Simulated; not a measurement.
## RbCo2Se2: which magnetic order is lowest

Aim: find out whether RbCo2Se2 carries moments, and which collinear order costs least.

Main program and level: unnamed code; PBE with U = 3.5 eV on Co d; plane-wave spin-polarised DFT, collinear, PAW, self-consistent single point; PAW set soft_1.

### 1. The structure

The structure is tetragonal, space group I4/mmm (No. 139). The conventional cell has a = 3.917 Å, b = 3.917 Å, c = 13.952 Å, α = 90.00°, β = 90.00°, γ = 90.00°. Nearest to Rb lie 8 Se at 3.52 Å and 4 Rb at 3.92 Å. Co has 4 Se at 2.36 Å nearest. Se has 4 Co at 2.36 Å and 4 Rb at 3.52 Å nearest. Farther neighbours and most contacts between anions are not listed.

### 2. Start 1: ferro ++

All moments start parallel, the simplest order.

input.yaml reads:

```yaml
crystal:
  lattice:
    - [-1.958715, 1.958715, 6.976112]
    - [1.958715, -1.958715, 6.976112]
    - [1.958715, 1.958715, -6.976112]
  atoms:
    - { symbol: Rb, position: [0.0, 0.0, 0.0] }
    - { symbol: Co, position: [0.75, 0.25, 0.5], spin: 3.0 }
    - { symbol: Co, position: [0.25, 0.75, 0.5], spin: 3.0 }
    - { symbol: Se, position: [0.344085, 0.344085, 0.0] }
    - { symbol: Se, position: [0.655915, 0.655915, 0.0] }
magnetization:
  spin_polarized: true
kpoints:
  mp_grid: { grid: [8, 8, 8] }
hamiltonian:
  xc: pbe
  hubbard:
    sites: [{ species: Co, l: d, u_eff: 3.5 }]
    projectors: ortho-atomic
  pseudopotentials: { kind: paw, paw: { folder: soft_1 } }
scf:
  occupations: { method: fermi_dirac, width: 0.05 }
checkpoint:
  write: ground.run
  compress: false
  write_wavefunctions: false
  write_every: 100000
output:
  write_density: true
  write_potential: true
  elf: true
  volumetric_format: npy
```

Run with:

```
> dft run input.yaml --threads 4 --pin off --max-ram 8192MiB --backend cpu --events-out ev --progress --plain --runs-dir out
```

Numbers of over 12 decimals in the logs are rounded to 6 here.

The program printed:

```text
basis.fft_grid_basis auto: the FFT boxes are laid along the combinations [[1, -1, 0], [0, 1, 0], [1, 0, 1]] of the cell's own vectors, 5.540, 7.506 and 3.917 Å long. The dense box has 40×54×27 points. Along the cell's own vectors, as sized, it would have 54×54×54, 2.70 times as many. Of the 16 symmetry operations that the crystal satisfies within crystal.symmetry.tolerance (time reversal apart; of a slab, those that  [...]
Engine: dft, aarch64-unknown-linux-gnu
Pseudopotentials: kind: paw
Pseudopotential: Rb, paw, valence charge 9, recommended cutoff 420 eV (normal), soft_1/Rb.paw
Pseudopotential: Co, paw, valence charge 17, recommended cutoff 420 eV (normal), soft_1/Co.paw
Pseudopotential: Se, paw, valence charge 16, recommended cutoff 420 eV (normal), soft_1/Se.paw
Functional definition: PBE
  parameter kappa = 0.804
  parameter beta = 0.066725
  exchange = pbe_x(kappa = kappa, mu = beta*pi^2/3)
  correlation = pbe_c(beta = beta)
Crystal: 5 atoms, lattice volume = 107.057 Å³
Basis set: ecut = 420 eV, 2139 PW (Γ), FFT grids on a1−a2, a2, a1+a3
Bands: 49, of which v1, the nominal top of the filled ones, is band 38 counted from 1 (37 counted from 0)
Symmetry: 16 space group operations
Space group: I4/mmm (ITA 139), of the structure as read, at distance tolerance 4.7e-5 Å
Magnetic group: BNS 139.531 (UNI 1191), of the structure as read, at distance tolerance 4.7e-5 Å
k-points: 59 of 512
Non-local potential: Rb, projectors of the file, l = 0: 3, l = 1: 2, l = 2: 2
Non-local potential: Co, projectors of the file, l = 0: 3, l = 1: 2, l = 2: 3, l = 3: 1
Non-local potential: Se, projectors of the file, l = 0: 2, l = 1: 2, l = 2: 3, l = 3: 1
PAW form: soft (Blöchl's): semilocal exchange-correlation on the pseudo side does not see the compensation charge
PAW one-centre angular grid: Rb, 110 points (default); XC on 64 Gauss nodes
PAW one-centre angular grid: Co, 590 points (default); XC on 64 Gauss nodes
PAW one-centre angular grid: Se, 590 points (default); XC on 64 Gauss nodes
Initial density: superposition of atomic densities (chi_scale 0.1, normalization cell, long waves kept (reshape's long-wave potential 0.06 eV rms))
Starting moments: Σ|m| = 6 μB on 2 of 5 sites
Initial wavefunctions: pseudopotential atomic-orbital guess
Functional: x = pbe(κ = 0.804, μ = 0.219515), c = pbe(β = 0.066725)
SCF iter   1: F=—  HF=-24458.664306 eV  |F-HF|=—  |Δ(HF+E_count)|=         —  Δρ=1.92e-1 (↑3.15e-2 ↓1.92e-1)  dr2=4.04e1  dr2_m=8.62e0  M=2.784 μB ∫|m|=2.844 μB  β_m=0.30  ethr=3.10e-3  ⟨swp⟩=7.7  Hψ=22634  notcnv=0  defer=8
[...]
SCF 4 converged in 8 iterations: F = -24456.239512 eV  dr2 = 1.36e-8
[...]
spin=Collinear: Kerker preconditioning applied to the charge; magnetization (m = ρ↑ − ρ↓) channel mixes plain (no charge-response kernel on spin).
[...]
SCF 5 converged in 2 iterations: F = -24456.239512 eV  dr2 = 8.62e-9
Symmetry: 1 space group operations
k-points: 260 of 512 (time reversal used)
[...]
spin=Collinear: Kerker preconditioning applied to the charge; magnetization (m = ρ↑ − ρ↓) channel mixes plain (no charge-response kernel on spin).
[...]
SCF converged after 2 iterations
Stability not told: the lowest value that the SCF's own minimisation read on its close, 5.0e-2 (residual 4.0e-3), is positive but too near zero to vouch for directions that it does not look along: no lower mode is shown, and none is ruled out
Magnetization: 4.4965 μB (39.7482 up, 35.2518 down)
Absolute magnetization: 4.5395 μB (∫|ρ↑−ρ↓|, with the PAW one-centre terms)
Spin contamination: 0.0752 ħ² per cell (⟨S²⟩ above its minimum at these occupations)
Per-site moments (μB) at R_I (Å): [(0.019109, 1.452874), (1.970119, 0.972637), (1.952628, 0.972637), (0.076963, 0.972637), (0.076963, 0.972637)]
Free energy (F): -24456.239512 eV
Harris-Foulkes:  -24456.239512 eV  (|F-HF|=5.54e-9)
Internal energy: -24456.228243 eV  (E = F + TS)
E sigma→0 (E₀):  -24456.233877 eV
Entropy (-TS):   -0.011269 eV (-2.254 meV/atom)
Fermi energy:    9.853136 eV
--- Per-component energies (eV) ---
  E_band       = -1557.639469
  E_kinetic    = 993.414540
  E_local      = -16932.405320  (includes V_loc(G=0)·N_el)
  E_nonlocal   = 366.782543
  E_hartree    = 8067.903580
  E_xc         = -479.373792
  E_vxc        = -548.228636  (∫ρ·V_xc dr)
  E_hubbard    = 2.256107  (on-site DFT+U / exact-exchange correction)
  E_vhub       = -22.704954  (the Hubbard potential's part of the band-sum identity)
  E_paw        = -10040.764558  (= ΣΔE_a)
  E_vpaw       = -1550.315111  (= ΣTr[D̂ρ^β])
  E_aug_tail   = -0.000670  (compensation charges beyond the density's cutoff)
  E_ewald      = -6434.040674
  E_smearing   = -0.011269  (= −TS)
  E_closure    = -0.000000  (closes the sum)
  Σ components = -24456.239512   (vs F -24456.239512, Δ=0.00e0)
--- Band table (eV; the first three rows and the last of 300) ---
  k-point 0 ↑: bands = [... 34 lower, 7.1605, 7.4233, 7.6057, 10.0207, 10.1266, 10.2940, 11.5113, 13.0778, ... 7 higher]
  k-point 1 ↑: bands = [... 34 lower, 7.0412, 7.2691, 7.6834, 9.4592, 9.7428, 9.8458, 12.6271, 13.8391, ... 7 higher]
  k-point 2 ↑: bands = [... 34 lower, 6.6403, 6.6805, 7.7687, 8.7806, 8.9357, 9.3363, 13.5713, 14.6781, ... 7 higher]
  k-point 149 ↓: bands = [... 34 lower, 9.3661, 10.4784, 11.5405, 12.1418, 12.3286, 13.2017, 13.3228, 13.3306, ... 7 higher]
Occupation matrices written to <dir>
Error: SIGTERM received: cancelled ahead of the end of the searches for a lower state and the checks behind the self-consistent cycle: the result that stood is reported, with what was made of it, and may lie above the state on which the run would have ended. A resume of <dir> goes on from the state saved last, or from a result that was left at `state.next`, and makes the searches and checks that nothing else bars: give the resume the same folder of runs
Name the folder of runs with --runs-dir
```

Wall time 16 min (4 threads of Arm Neoverse V1, shared host); peak memory 6.9 GiB.

The run was cut off at the time limit after its SCF loop had closed; no result of it is taken.

The program's message: “Error: SIGTERM received: cancelled ahead of the end of the searches for a lower state and the checks behind the self-consistent cycle: the result that stood is reported, with what was made of it, and …”

### 3. Order 2, typed as antiferro q=(0,1/2,0) +−+−

Wavevectors q are in fractions of the reciprocal vectors of the first cell as typed.

Now an order with opposed moments, at the same cutoff and smearing.

The cell is doubled to 10 atoms to hold this order.

input.yaml, the sections that differ from step 2:

```yaml
crystal:
  lattice:
    - [-1.958715, 1.958715, 6.976112]
    - [3.91743, -3.91743, 13.952224]
    - [1.958715, 1.958715, -6.976112]
  atoms:
    - { symbol: Rb, position: [0.0, 0.0, 0.0] }
    - { symbol: Rb, position: [0.0, 0.5, 0.0] }
    - { symbol: Co, position: [0.75, 0.125, 0.5], spin: 3.0 }
    - { symbol: Co, position: [0.75, 0.625, 0.5], spin: -3.0 }
    - { symbol: Co, position: [0.25, 0.375, 0.5], spin: 3.0 }
    - { symbol: Co, position: [0.25, 0.875, 0.5], spin: -3.0 }
    - { symbol: Se, position: [0.344085, 0.1720425, 0.0] }
    - { symbol: Se, position: [0.344085, 0.6720425, 0.0] }
    - { symbol: Se, position: [0.655915, 0.3279575, 0.0] }
    - { symbol: Se, position: [0.655915, 0.8279575, 0.0] }
kpoints:
  mp_grid: { grid: [8, 4, 8] }
# magnetization, hamiltonian, scf, checkpoint: as in step 2
# output: removed
```

The program printed:

```text
[...]
Crystal: 10 atoms, lattice volume = 214.114 Å³
Basis set: ecut = 420 eV, 4229 PW (Γ), FFT grids on a1+a3, a2+2a3, a3
Bands: 98, of which v1, the nominal top of the filled ones, is band 75 counted from 1 (74 counted from 0)
Symmetry: 4 space group operations
[...]
k-points: 78 of 256
[...]
Starting moments: Σ|m| = 12 μB on 4 of 10 sites
Starting magnetic order: antiferromagnet; a translation exchanges its spin sublattices: spin-degenerate at every k-point
[...]
SCF iter   1: F=—  HF=-48917.286242 eV  |F-HF|=—  |Δ(HF+E_count)|=         —  Δρ=1.38e-1 (↑1.38e-1 ↓1.38e-1)  dr2=8.23e1  dr2_m=1.73e1  M=0.000 μB ∫|m|=5.513 μB  β_m=0.30  ethr=3.10e-3  ⟨swp⟩=5.2  Hψ=26501  notcnv=0  defer=560
[...]
SCF iter   6: F=—  HF=-48910.947768 eV  |F-HF|=—  |Δ(HF+E_count)|=   1.85e-1  Δρ=4.00e-3 (↑4.00e-3 ↓4.00e-3)  dr2=5.03e-2  dr2_m=2.60e-2  M=0.000 μB ∫|m|=8.354 μB  β_m=0.30  ethr=3.30e-4  ⟨swp⟩=3.4  Hψ=11122  notcnv=0  defer=854
[...]
spin-set hold released at iteration 6 (site moments contracting): the magnetisation degrees of freedom join the quasi-Newton model from the next iteration; the mixer history was flushed
SCF iter   7: F=—  HF=-48911.114643 eV  |F-HF|=—  |Δ(HF+E_count)|=   1.67e-1  Δρ=4.13e-3 (↑4.13e-3 ↓4.13e-3)  dr2=4.92e-2  dr2_m=2.52e-2  M=0.000 μB ∫|m|=8.348 μB  β_m=0.53  ethr=3.35e-5  ⟨swp⟩=2.3  Hψ=11885  notcnv=0  defer=855
[...]
SCF iter  34: F=-48912.563667 eV  HF=-48912.563667 eV  |F-HF|=1.02e-8  |Δ(HF+E_count)|=   4.30e-8  Δρ=3.37e-6 (↑3.37e-6 ↓3.37e-6)  dr2=5.77e-8  dr2_m=6.40e-9  M=0.000 μB ∫|m|=8.765 μB  ethr=6.67e-11  ⟨swp⟩=9.4  Hψ=39900  notcnv=0
SCF 1 converged in 34 iterations: F = -48912.563667 eV  dr2 = 5.77e-8
[...]
Symmetry: 2 space group operations
k-points: 78 of 256 (time reversal used)
[...]
the translation (0, 0.5, 0) carries every atom to within crystal.symmetry.tolerance of an atom of its element with the starting moment reversed, but both spin channels are solved: the run starts from a saved state that isn't shown to keep it, or this solve from the single point that its walk made first
[...]
SCF iter   4: F=-48912.563666 eV  HF=-48912.563667 eV  |F-HF|=6.70e-8  |Δ(HF+E_count)|=   1.03e-8  Δρ=1.28e-6 (↑1.28e-6 ↓1.28e-6)  dr2=7.55e-8  dr2_m=4.76e-10  M=0.000 μB ∫|m|=8.765 μB  ethr=3.84e-11  ⟨swp⟩=1.0  Hψ=28560  notcnv=0
SCF 2 converged in 4 iterations: F = -48912.563666 eV  dr2 = 7.55e-8
[...]
SCF converged after 34 iterations
Magnetization: 0.0000 μB (75.0000 up, 75.0000 down)
Absolute magnetization: 8.7556 μB (∫|ρ↑−ρ↓|, with the PAW one-centre terms)
[...]
Per-site moments (μB) at R_I (Å): [(1.0796419455452006e-16, 1.452874), (-1.023008366924883e-16, 1.452874), (1.944417, 0.972637), (-1.944417, 0.972637), (1.944417, 0.972637), (-1.944417, 0.972637), (0.063652, 0.972637), (-0.063652, 0.972637), (0.063652, 0.972637), (-0.063652, 0.972637)]
Free energy (F): -48912.563667 eV
[...]
Internal energy: -48912.525141 eV  (E = F + TS)
E sigma→0 (E₀):  -48912.544404 eV
Entropy (-TS):   -0.038525 eV (-3.853 meV/atom)
Fermi energy:    9.905060 eV
[...]
Occupation matrices written to <dir>
```

Wall time 2.7 min (4 threads); peak memory 3 GiB.

Site moment by atom:

| atom | site moment (μB) |
| --- | --- |
| Rb1 | 0.00 |
| Rb2 | 0.00 |
| Co3 | 1.94 |
| Co4 | -1.94 |
| Co5 | 1.94 |
| Co6 | -1.94 |
| Se7 | 0.06 |
| Se8 | -0.06 |
| Se9 | 0.06 |
| Se10 | -0.06 |

The run ends antiferromagnetic, with moments up to 1.94 μB.

### 4. Order 3, typed as antiferro +−

To compare like with like, the orbital state of the lowest run so far is carried over.

input.yaml reads:

```yaml
crystal:
  lattice:
    - [-1.958715, 1.958715, 6.976112]
    - [1.958715, -1.958715, 6.976112]
    - [1.958715, 1.958715, -6.976112]
  atoms:
    - { symbol: Rb, position: [0.0, 0.0, 0.0] }
    - { symbol: Co, position: [0.75, 0.25, 0.5], spin: 3.0 }
    - { symbol: Co, position: [0.25, 0.75, 0.5], spin: -3.0 }
    - { symbol: Se, position: [0.344085, 0.344085, 0.0] }
    - { symbol: Se, position: [0.655915, 0.655915, 0.0] }
magnetization:
  spin_polarized: true
kpoints:
  mp_grid: { grid: [8, 8, 8] }
hamiltonian:
  xc: pbe
  hubbard:
    occupation_matrices:
      a1_more:
        matrix:
          - [0.9803, 0.0046, 0.0, 0.0013, 0.0]
          - [0.0046, 0.977, 0.0, 0.0065, 0.0]
          - [0.0, 0.0, 0.9774, 0.0, 0.0028]
          - [0.0013, 0.0065, 0.0, 0.9654, 0.0]
          - [0.0, 0.0, 0.0028, 0.0, 0.9828]
      a1_less:
        matrix:
          - [0.9448, -0.0777, 0.0, -0.0242, 0.0]
          - [-0.0777, 0.2082, 0.0, -0.2203, 0.0]
          - [0.0, 0.0, 0.4566, 0.0, 0.31]
          - [-0.0242, -0.2203, 0.0, 0.8565, 0.0]
          - [0.0, 0.0, 0.31, 0.0, 0.415]
      a2_more:
        matrix:
          - [0.9803, 0.0046, 0.0, 0.0013, 0.0]
          - [0.0046, 0.977, 0.0, 0.0065, 0.0]
          - [0.0, 0.0, 0.9774, 0.0, 0.0028]
          - [0.0013, 0.0065, 0.0, 0.9654, 0.0]
          - [0.0, 0.0, 0.0028, 0.0, 0.9828]
      a2_less:
        matrix:
          - [0.9448, -0.0777, 0.0, -0.0242, 0.0]
          - [-0.0777, 0.2082, 0.0, -0.2203, 0.0]
          - [0.0, 0.0, 0.4566, 0.0, 0.31]
          - [-0.0242, -0.2203, 0.0, 0.8565, 0.0]
          - [0.0, 0.0, 0.31, 0.0, 0.415]
    sites:
      - { site: 1, l: d, u_eff: 3.5, starting_ns: [{ spin: up, occupation_matrix: a1_more }, { spin: down, occupation_matrix: a1_less }] }
      - { site: 2, l: d, u_eff: 3.5, starting_ns: [{ spin: up, occupation_matrix: a2_less }, { spin: down, occupation_matrix: a2_more }] }
    projectors: ortho-atomic
  pseudopotentials: { kind: paw, paw: { folder: soft_1 } }
scf:
  occupations: { method: fermi_dirac, width: 0.05 }
  lower_state_search: "off"
checkpoint:
  write: ground.run
  compress: false
  write_wavefunctions: false
  write_every: 100000
```

The program printed:

```text
Warning: crystal.symmetry: narrowed to the stabiliser of the occupation matrices — unitary ops 8 → 2, anti-unitary 8 → 2; lowered by the specified shells (site 1, l: d), (site 2, l: d); largest admitted image defect 4.4e-16, smallest excluded 3.1e-1 — at a splitting's scale: the group the occupation matrices' own texture admits
[...]
SCF iter  64: F=—  HF=-24456.444514 eV  |F-HF|=—  |Δ(HF+E_count)|=   6.26e-3  Δρ=2.22e-4 (↑1.82e-4 ↓2.22e-4)  dr2=1.10e-4  dr2_m=7.72e-6  M=-0.001 μB ∫|m|=4.168 μB  ethr=1.67e-7  ⟨swp⟩=6.9  Hψ=89453  notcnv=0
SCF iter  65: F=—  HF=-24456.444752 eV  |F-HF|=—  |Δ(HF+E_count)|=   2.38e-4  Δρ=6.96e-5 (↑6.96e-5 ↓6.18e-5)  dr2=8.31e-6  dr2_m=8.65e-7  M=0.000 μB ∫|m|=4.167 μB  ethr=1.46e-7  ⟨swp⟩=4.3  Hψ=73088  notcnv=0
SCF iter  66: F=—  HF=-24456.444750 eV  |F-HF|=—  |Δ(HF+E_count)|=   1.80e-6  Δρ=1.42e-5 (↑1.41e-5 ↓1.42e-5)  dr2=4.64e-7  dr2_m=1.61e-8  M=0.000 μB ∫|m|=4.166 μB  ethr=1.11e-8  ⟨swp⟩=3.1  Hψ=51596  notcnv=0
Error: SIGTERM received: cancelled by the caller after 66 completed SCF iterations
```

The job ended after 9.5 min (4 threads; peak memory 4.3 GiB).

Residual by cycle:

cycle, log10 residual and a bar from the least value:
```
        1        1.6 ##############################
        7       -1.6 ##################
       13       -3.5 ###########
       19       -3.2 ############
       25       -3.4 ###########
       31       -2.6 ##############
       36       -3.0 #############
       42       -3.4 ###########
       48       -2.8 #############
       54       -3.5 ###########
       60       -2.5 ##############
       66       -6.3
```

The run was cut off at its time limit.

After 66 cycles the residual stands at 4.6e-7.

The program's message: “Error: SIGTERM received: cancelled by the caller after 66 completed SCF iterations”

(Continued in part 2 of 2.)

[Logs and program files are shortened in this print: banners, set-up blocks, solver, clock and traceback lines can be left out without a mark of their own.]

[Logs are printed without paths, hosts, clocks, repeated set-up lines and the standing remarks that a program may print on its own settings, such as how far it seeks lower states.]

[Hosts, paths, dates, database ids (printed as entryN), source tags and the programs' standing remarks are cut or masked in the printed files.]

[Where a cell is said to come from a database of computed structures, the database is the Materials Project.]
